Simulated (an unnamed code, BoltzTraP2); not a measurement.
**Strain and the band edges of MgI2**

What does a small strain do to the gap and valleys of MgI2?

Method: DFT LDA, scalar-relativistic, plane waves, PAW, in the unnamed code.

The database entry behind the starting cell has ideal inner coordinates that were not refined, so it need not match the best structure at ambient conditions.

## Step 1: Set-up

The structure is trigonal, space group P-3m1 (No. 164). The conventional cell has a = 4.140 Å, b = 4.140 Å, c = 6.880 Å, α = 90.00°, β = 90.00°, γ = 120.00°. Nearest to Mg lie 6 I at 2.94 Å. I has 3 Mg at 2.94 Å nearest. Farther neighbours and most contacts between anions are not listed.

## Step 2: The cell as tabulated

The cell keeps its given size, so that the results do not carry the functional's error in volume. The ions relax in it.

input.yaml

```yaml
crystal:
  lattice:
    - [4.14, 0.0, 0.0]
    - [-2.07, 3.585345, 0.0]
    - [0.0, 0.0, 6.88]
  atoms:
    - { symbol: Mg, position: [0.0, 0.0, 0.0] }
    - { symbol: I, position: [0.333333, 0.666667, 0.25] }
    - { symbol: I, position: [0.666667, 0.333333, 0.75] }
kpoints:
  mp_grid: { grid: [6, 6, 4] }
hamiltonian:
  xc: lda
scf:
  occupations: { method: gaussian, width: 0.02 }
output:
  forces: true
  stress: true
  eigenvalues: true
  populations: true
relax:
  adjacent_minimum: "off"
  f_tol: 0.001
  max_steps: 60
```

Run with:

```sh
$ dft run input.yaml --threads 2 --pin off --max-ram 5120MiB --backend cpu --events-out ev --progress --plain --runs-dir out
```

Numbers of over 12 decimals in the logs are rounded to 6 here.

The log of the run:

```text
[...]
F+E_penalty+E_count = -16616.52019123 eV   max|allowed force component| = 6.660e-4 eV/Å
  atoms:
    - { symbol: Mg, position: [0, 0, 0.0] }
    - { symbol: I, position: [0.333333, 0.666667, 0.238822] }
    - { symbol: I, position: [0.666667, 0.333333, 0.761178] }
--- Löwdin populations: 3 sites ---
  site symbol       q [e]
     0     Mg      8.6427
     1      I     17.5628
     2      I     17.5628
  spilling = 0.005267 (of n_electrons = 44.000000)
[key lines of the parts left out:]
SCF converged after 3 iterations
Free energy (F): -16616.520191 eV
Fermi energy:    6.396614 eV
P = ⅓ Tr σ = -0.9123 GPa (-9.123 kbar)
```

Elapsed: 3 s, on 2 threads of AMD EPYC 9R45, shared host; peak memory 0.45 GiB; 5.5 s of CPU time.

Relaxation path:

```
step  energy less that of the first step (eV)  largest force component (eV/Å)
   1                                   0.0000                          0.3753
   2                                  -0.0183                          0.2437
   3                                  -0.0293                          0.0225
   4                                  -0.0294                          0.0006
   5                                  -0.0294                          0.0007
```

The run keeps the 12 symmetry operations that it works with, so distortions that break them were not tested.

The atoms that moved most (Å):

```
atom     dx     dy      dz  length
  I2  0.000  0.000  -0.077   0.077
  I3  0.000  0.000   0.077   0.077
```

Final coordinates:

```cif
data_structure
_symmetry_space_group_name_H-M 'P 1'
_symmetry_Int_Tables_number 1
_cell_length_a 4.1400
_cell_length_b 4.1400
_cell_length_c 6.8800
_cell_angle_alpha 90.000
_cell_angle_beta 90.000
_cell_angle_gamma 120.000
_cell_volume 102.12
loop_
_atom_site_label
_atom_site_type_symbol
_atom_site_fract_x
_atom_site_fract_y
_atom_site_fract_z
_atom_site_occupancy
Mg1 Mg 0.00000 0.00000 0.00000 1
I2 I 0.33333 0.66667 0.23882 1
I3 I 0.66667 0.33333 0.76118 1
```

Numbers from this step:

- free energy: -16616.5202 eV
- pressure: -0.9123 GPa
- energy per atom: -5538.8401 eV
- volume per atom: 34.04 Å³
- VBM k: 0, 0, 0
- CBM k: 0, -0.5, 0.25
- gap on the ground-state mesh: 3.402 eV
- direct gap on the ground-state mesh: 3.508 eV

The relaxation ends 9.8 meV an atom lower, with a largest force component of 6.7e-4 eV/Å.

## Step 3: Curvature at the band edges

The curvature is taken from levels at small steps around each extremum, in 13 directions and at two step lengths.

input.yaml

```yaml
crystal:
  lattice:
    - [4.1399999009, 0.0, 0.0]
    - [-2.0699999504, 3.5853450858, 0.0]
    - [0.0, 0.0, 6.88]
  atoms:
    - { symbol: Mg, position: [0.0, 0.0, 0.0] }
    - { symbol: I, position: [0.3333333333, 0.6666666667, 0.2388216025] }
    - { symbol: I, position: [0.6666666667, 0.3333333333, 0.7611783975] }
kpoints:
  mp_grid: { grid: [6, 6, 4] }
hamiltonian:
  xc: lda
scf:
  occupations: { method: gaussian, width: 0.01 }
  n_extra_bands: 9
output:
  eigenvalues: true
  eigenstates:
    kpoints:
      - [0.0, -0.529256379, 0.315943387]
      - [0.005271212, -0.531891985, 0.315943387]
      - [0.0, -0.524691376, 0.315943387]
      - [0.0, -0.529256379, 0.324703275]
      - [0.003727309, -0.52789209, 0.315943387]
      - [0.003727309, -0.534347979, 0.315943387]
      - [0.003727309, -0.531120034, 0.322137564]
      - [0.003727309, -0.531120034, 0.309749211]
      [... 204 more points cut here ...]
checkpoint:
  read: start.run
  write: ck
  compress: false
  write_wavefunctions: false
  write_every: 100000
```

The log of the run:

```text
[...]
Crystal: 3 atoms, lattice volume = 102.122 Å³
Basis set: ecut = 420 eV, 1979 PW (Γ)
Bands: 31, of which v1, the nominal top of the filled ones, is band 22 counted from 1 (21 counted from 0)
Symmetry: 12 space group operations
[...]
k-points: 24 of 144
[...]
--- Band table (eV; the first three rows and the last of 24) ---
  k-point 0: bands = [... 18 lower, 4.2177, 4.6095, 4.6095, 4.6960, 8.2038, 9.3016, 11.3088, 11.3088, ... 5 higher]
  k-point 1: bands = [... 18 lower, 4.2558, 4.2558, 4.5698, 4.5698, 8.7347, 9.3505, 11.2159, 11.2159, ... 5 higher]
  k-point 2: bands = [... 18 lower, 4.3076, 4.3076, 4.5163, 4.5163, 9.1929, 9.3823, 11.1365, 11.1365, ... 5 higher]
  k-point 23: bands = [... 18 lower, 1.8476, 2.4381, 4.1332, 4.1332, 9.4721, 10.3975, 10.3975, 11.8854, ... 5 higher]
[key lines of the parts left out:]
SCF converged after 3 iterations
Free energy (F): -16616.520191 eV
Fermi energy:    6.396693 eV
```

It took 4.2 s on 2 threads; peak memory 0.59 GiB.

Numbers from this step:

```yaml
gap: 3.374 eV
least_direct_gap_at_the_extrema: 3.508 eV
```

Principal masses from central differences at 0.008 and 0.03 1/Å; none where several bands meet, where no mass tensor could be fitted or where the gap at the point is too small for a parabola. Band extrema:

```
      band          point      k1      k2      k3  valleys in the zone  degeneracy  E - E_VBM (eV)  direct gap there (eV)  m1 (m_e)  m2 (m_e)  m3 (m_e)  DOS mass of one valley (m_e)  conductivity mass (m_e)  non-parabolicity (1/eV)
conduction  (0,0.47,0.32)       0  0.4707  0.3159                    6           1           3.374                  3.995     0.256     0.665     0.958                         0.547                    0.465                        -
conduction              Γ       0       0       0                    1           1           3.508                  3.508     0.208     0.208     0.267                         0.226                    0.224                        -
conduction              K  0.3333  0.3333       0                    2           1           3.833                  5.061     0.438     0.866     0.866                          0.69                    0.653                        -
   valence              Γ       0       0       0                    1           1               0                  3.508      0.23      6.65      6.69                          2.17                    0.645                        -
```

The refined gap is 3.374 eV, 27 meV under the value on the ground-state mesh, which misses an extremum. Spin–orbit coupling is left out, and with these heavy atoms it can move the edges and change the masses.

## Step 4: Strained cell: uniform, +0.5 %

Uniform scaling of the cell gives the volume potentials and the stiffness against it.

The cell differs from the one that the last finished run ended in (a 4.140 → 4.161 Å, b 4.140 → 4.161 Å, c 6.880 → 6.914 Å).

input.yaml

```yaml
crystal:
  lattice:
    - [4.1606999004, 0.0, 0.0]
    - [-2.0803499502, 3.6032718113, 0.0]
    - [0.0, 0.0, 6.9144]
  atoms:
    - { symbol: Mg, position: [0.0, 0.0, 0.0] }
    - { symbol: I, position: [0.3333333333, 0.6666666667, 0.2388216025] }
    - { symbol: I, position: [0.6666666667, 0.3333333333, 0.7611783975] }
kpoints:
  mp_grid: { grid: [6, 6, 4] }
hamiltonian:
  xc: lda
scf:
  occupations: { method: gaussian, width: 0.01 }
  n_extra_bands: 6
output:
  forces: true
  stress: true
  eigenvalues: true
  eigenstates:
    kpoints:
      - [-0.470743621, 0.470743621, -0.315943387]
      - [0.0, -0.470743621, -0.315943387]
      - [-0.470743621, 0.0, 0.315943387]
      - [0.0, 0.0, 0.0]
      - [0.333333333, 0.333333333, 0.0]
      - [0.0, 0.0, 0.0]
  write_potential: true
  volumetric_format: npy
relax:
  adjacent_minimum: "off"
  f_tol: 0.002
  max_steps: 30
```

The log of the run:

```text
[...]
Crystal: 3 atoms, lattice volume = 103.662 Å³
Basis set: ecut = 420 eV, 1997 PW (Γ)
Bands: 28, of which v1, the nominal top of the filled ones, is band 22 counted from 1 (21 counted from 0)
Symmetry: 12 space group operations
[...]
k-points: 24 of 144
[...]
k-point 23: bands = [... 18 lower, 1.7160, 2.3154, 3.9698, 3.9698, 9.2780, 10.2661, 10.2661, 11.7479, ... 2 higher]
--- Relaxed structure (4 steps of the walk, 4 accepted, 0 SCFs on fresh bases) ---
  F+E_penalty+E_count = -16616.51046356 eV   max|allowed force component| = 9.666e-4 eV/Å
  atoms:
    - { symbol: Mg, position: [0, 0, 0.0] }
    - { symbol: I, position: [0.333333, 0.666667, 0.236714] }
    - { symbol: I, position: [0.666667, 0.333333, 0.763286] }
[key lines of the parts left out:]
SCF converged after 3 iterations
Free energy (F): -16616.510464 eV
Fermi energy:    6.219457 eV
P = ⅓ Tr σ = -1.1168 GPa (-11.168 kbar)
```

Elapsed: 2.6 s, on 2 threads; peak memory 0.45 GiB; 4.9 s of CPU time.

Step by step:

```
step  energy less that of the first step (eV)  largest force component (eV/Å)
   1                                   0.0000                          0.0731
   2                                  -0.0006                          0.0519
   3                                  -0.0011                          0.0010
   4                                  -0.0011                          0.0010
```

Forces are held to the 12 operations that the run works with; a distortion that breaks them can't arise in this run.

The atoms that moved most (Å):

```
atom     dx     dy      dz  length
  I3  0.000  0.000   0.015   0.015
  I2  0.000  0.000  -0.015   0.015
```

Final coordinates:

```cif
data_structure
_symmetry_space_group_name_H-M 'P 1'
_symmetry_Int_Tables_number 1
_cell_length_a 4.1607
_cell_length_b 4.1607
_cell_length_c 6.9144
_cell_angle_alpha 90.000
_cell_angle_beta 90.000
_cell_angle_gamma 120.000
_cell_volume 103.66
loop_
_atom_site_label
_atom_site_type_symbol
_atom_site_fract_x
_atom_site_fract_y
_atom_site_fract_z
_atom_site_occupancy
Mg1 Mg 0.00000 0.00000 0.00000 1
I2 I 0.33333 0.66667 0.23671 1
I3 I 0.66667 0.33333 0.76329 1
```

From the run's Fermi level; bands 1 to 22 are filled. Levels at the listed points:

```
     k1       k2       k3  band 20 (eV)  band 21 (eV)  band 22 (eV)  band 23 (eV)  band 24 (eV)  band 25 (eV)
-0.4707   0.4707  -0.3159        -3.034        -2.429        -2.312         1.675         3.364         4.238
      0  -0.4707  -0.3159        -3.034        -2.429        -2.312         1.675         3.364         4.238
-0.4707        0   0.3159        -3.034        -2.429        -2.312         1.675         3.364         4.238
      0        0        0        -1.805        -1.805        -1.698         1.768         2.882         4.872
 0.3333   0.3333        0        -3.621        -2.875        -2.875         2.168         5.673         5.718
      0        0        0        -1.805        -1.805        -1.698         1.768         2.882         4.872
```

The pressure is -1.12 GPa.

## Step 5: Strained cell: uniform, -0.5 %

The same strain reversed: the difference of the two runs gives the linear term.

The cell differs from the one that the last finished run ended in (a 4.161 → 4.119 Å, b 4.161 → 4.119 Å, c 6.914 → 6.846 Å).

input.yaml, as its differences from that of step 4:

```diff
@@ -2,5 +2,5 @@
   lattice:
-    - [4.1606999004, 0.0, 0.0]
-    - [-2.0803499502, 3.6032718113, 0.0]
-    - [0.0, 0.0, 6.9144]
+    - [4.1192999014, 0.0, 0.0]
+    - [-2.0596499507, 3.5674183604, 0.0]
+    - [0.0, 0.0, 6.8456]
   atoms:
```

The log of the run:

```text
[...]
Crystal: 3 atoms, lattice volume = 100.598 Å³
Basis set: ecut = 420 eV, 1967 PW (Γ)
Bands: 28, of which v1, the nominal top of the filled ones, is band 22 counted from 1 (21 counted from 0)
Symmetry: 12 space group operations
[...]
k-points: 24 of 144
[...]
k-point 23: bands = [... 18 lower, 1.9809, 2.5628, 4.3008, 4.3008, 9.6704, 10.5322, 10.5322, 12.0257, ... 2 higher]
--- Relaxed structure (4 steps of the walk, 4 accepted, 0 SCFs on fresh bases) ---
  F+E_penalty+E_count = -16616.52780886 eV   max|allowed force component| = 1.167e-3 eV/Å
  atoms:
    - { symbol: Mg, position: [0, 0, 0.0] }
    - { symbol: I, position: [0.333333, 0.666667, 0.240928] }
    - { symbol: I, position: [0.666667, 0.333333, 0.759072] }
[key lines of the parts left out:]
SCF converged after 3 iterations
Free energy (F): -16616.527809 eV
Fermi energy:    6.577980 eV
P = ⅓ Tr σ = -0.6881 GPa (-6.881 kbar)
```

The job ended after 2.4 s (2 threads; peak memory 0.44 GiB; 4.5 s of CPU time).

Step by step:

```
step  energy less that of the first step (eV)  largest force component (eV/Å)
   1                                   0.0000                          0.0753
   2                                  -0.0004                          0.0606
   3                                  -0.0011                          0.0011
   4                                  -0.0011                          0.0012
```

Forces are held to the 12 operations that the run works with; a distortion that breaks them can't arise in this run.

The atoms that moved most (Å):

```
atom     dx     dy      dz  length
  I2  0.000  0.000   0.014   0.014
  I3  0.000  0.000  -0.014   0.014
```

The relaxed structure:

```xyz
3
Lattice="4.1193 0.0000 0.0000 -2.0596 3.5674 0.0000 0.0000 0.0000 6.8456" Properties=species:S:1:pos:R:3 pbc="T T T"
Mg    0.0000    0.0000    0.0000
I     0.0000    2.3783    1.6493
I     2.0596    1.1891    5.1963
```

From the run's Fermi level; bands 1 to 22 are filled. Levels at the listed points:

```
     k1       k2       k3  band 20 (eV)  band 21 (eV)  band 22 (eV)  band 23 (eV)  band 24 (eV)  band 25 (eV)
-0.4707   0.4707  -0.3159        -3.026         -2.48        -2.331         1.672         3.312         4.203
      0  -0.4707  -0.3159        -3.026         -2.48        -2.331         1.672         3.312         4.203
-0.4707        0   0.3159        -3.026         -2.48        -2.331         1.672         3.312         4.203
      0        0        0        -1.769        -1.769        -1.703         1.847         2.928         4.952
 0.3333   0.3333        0        -3.689        -2.984        -2.984         2.095         5.698         5.698
      0        0        0        -1.769        -1.769        -1.703         1.847         2.928         4.952
```

The pressure is -0.69 GPa.

## Step 6: Strained cell: along x, +0.5 %

A stretch along x gives the potentials and stresses for that axis.

The cell differs from the one that the last finished run ended in (a 4.119 → 4.161 Å, b 4.119 → 4.145 Å, c 6.846 → 6.880 Å).

input.yaml, as its differences from that of step 5:

```diff
@@ -2,5 +2,5 @@
   lattice:
-    - [4.1192999014, 0.0, 0.0]
-    - [-2.0596499507, 3.5674183604, 0.0]
-    - [0.0, 0.0, 6.8456]
+    - [4.1606999004, 0.0, 0.0]
+    - [-2.0803499502, 3.5853450858, 0.0]
+    - [0.0, 0.0, 6.88]
   atoms:
```

The log of the run:

```text
[...]
Crystal: 3 atoms, lattice volume = 102.633 Å³
Basis set: ecut = 420 eV, 1983 PW (Γ)
Bands: 28, of which v1, the nominal top of the filled ones, is band 22 counted from 1 (21 counted from 0)
Symmetry: 4 space group operations
[...]
k-points: 47 of 144
[...]
k-point 46: bands = [... 18 lower, 2.6887, 2.9954, 3.6337, 4.0625, 8.8132, 10.3018, 10.8828, 11.4666, ... 2 higher]
--- Relaxed structure (4 steps of the walk, 4 accepted, 0 SCFs on fresh bases) ---
  F+E_penalty+E_count = -16616.51648918 eV   max|allowed force component| = 4.612e-4 eV/Å
  atoms:
    - { symbol: Mg, position: [0.0, 0.0, 0.0] }
    - { symbol: I, position: [0.333385, 0.666770, 0.238295] }
    - { symbol: I, position: [0.666615, 0.333230, 0.761705] }
[key lines of the parts left out:]
SCF converged after 2 iterations
Free energy (F): -16616.516489 eV
Fermi energy:    6.334452 eV
P = ⅓ Tr σ = -1.0038 GPa (-10.038 kbar)
```

Wall time 4.5 s (2 threads); peak memory 0.48 GiB; 8.7 s of CPU time.

Hardly anything moved in the relaxation; the energy changed by under 0.2 meV an atom.

From the run's Fermi level; bands 1 to 22 are filled. Levels at the listed points:

```
     k1       k2       k3  band 20 (eV)  band 21 (eV)  band 22 (eV)  band 23 (eV)  band 24 (eV)  band 25 (eV)
-0.4707   0.4707  -0.3159         -3.02        -2.437        -2.307         1.682         3.356          4.24
      0  -0.4707  -0.3159        -3.054        -2.439        -2.336         1.661         3.336         4.237
-0.4707        0   0.3159         -3.02        -2.437        -2.307         1.682         3.356          4.24
      0        0        0        -1.804        -1.786        -1.685          1.79         2.892          4.87
 0.3333   0.3333        0        -3.633        -2.914        -2.901         2.146         5.701         5.722
      0        0        0        -1.804        -1.786        -1.685          1.79         2.892          4.87
```

## Step 7: Strained cell: along x, -0.5 %

The opposite sign, so that central differences cancel the even orders.

The cell differs from the one that the last finished run ended in (a 4.161 → 4.119 Å, b 4.145 → 4.135 Å, γ 120.1 → 119.9°).

input.yaml, as its differences from that of step 6:

```diff
@@ -2,4 +2,4 @@
   lattice:
-    - [4.1606999004, 0.0, 0.0]
-    - [-2.0803499502, 3.5853450858, 0.0]
+    - [4.1192999014, 0.0, 0.0]
+    - [-2.0596499507, 3.5853450858, 0.0]
     - [0.0, 0.0, 6.88]
```

The log of the run:

```text
[...]
Crystal: 3 atoms, lattice volume = 101.611 Å³
Basis set: ecut = 420 eV, 1979 PW (Γ)
Bands: 28, of which v1, the nominal top of the filled ones, is band 22 counted from 1 (21 counted from 0)
Symmetry: 4 space group operations
[...]
k-points: 47 of 144
[...]
k-point 46: bands = [... 18 lower, 2.7978, 3.0843, 3.7271, 4.1544, 8.9194, 10.3956, 10.9719, 11.5517, ... 2 higher]
--- Relaxed structure (4 steps of the walk, 4 accepted, 0 SCFs on fresh bases) ---
  F+E_penalty+E_count = -16616.52320120 eV   max|allowed force component| = 6.043e-4 eV/Å
  atoms:
    - { symbol: Mg, position: [0, 0.0, 0.0] }
    - { symbol: I, position: [0.333273, 0.666546, 0.239318] }
    - { symbol: I, position: [0.666727, 0.333454, 0.760682] }
[key lines of the parts left out:]
SCF converged after 2 iterations
Free energy (F): -16616.523201 eV
Fermi energy:    6.448351 eV
P = ⅓ Tr σ = -0.8138 GPa (-8.138 kbar)
```

The job ended after 4.3 s (2 threads; peak memory 0.45 GiB; 8.2 s of CPU time).

Hardly anything moved in the relaxation; the energy changed by under 0.2 meV an atom.

From the run's Fermi level; bands 1 to 22 are filled. Levels at the listed points:

```
     k1       k2       k3  band 20 (eV)  band 21 (eV)  band 22 (eV)  band 23 (eV)  band 24 (eV)  band 25 (eV)
-0.4707   0.4707  -0.3159        -3.028         -2.46        -2.324         1.676         3.332         4.212
      0  -0.4707  -0.3159        -2.994        -2.459        -2.295         1.698         3.351         4.215
-0.4707        0   0.3159        -3.028         -2.46        -2.324         1.676         3.332         4.212
      0        0        0        -1.779        -1.758        -1.704         1.835         2.929         4.916
 0.3333   0.3333        0        -3.665        -2.945        -2.931          2.13         5.697         5.705
      0        0        0        -1.779        -1.758        -1.704         1.835         2.929         4.916
```

[end of part 1 of 2]

[Launcher and loader lines and one remark on files are left out of these logs.]

[Logs are printed without paths, hosts, clocks, repeated set-up lines and the standing remarks that a program may print on its own settings, such as how far it seeks lower states.]

[Hosts, paths, dates, database ids (printed as entryN), source tags and the programs' standing remarks are cut or masked in the printed files.]
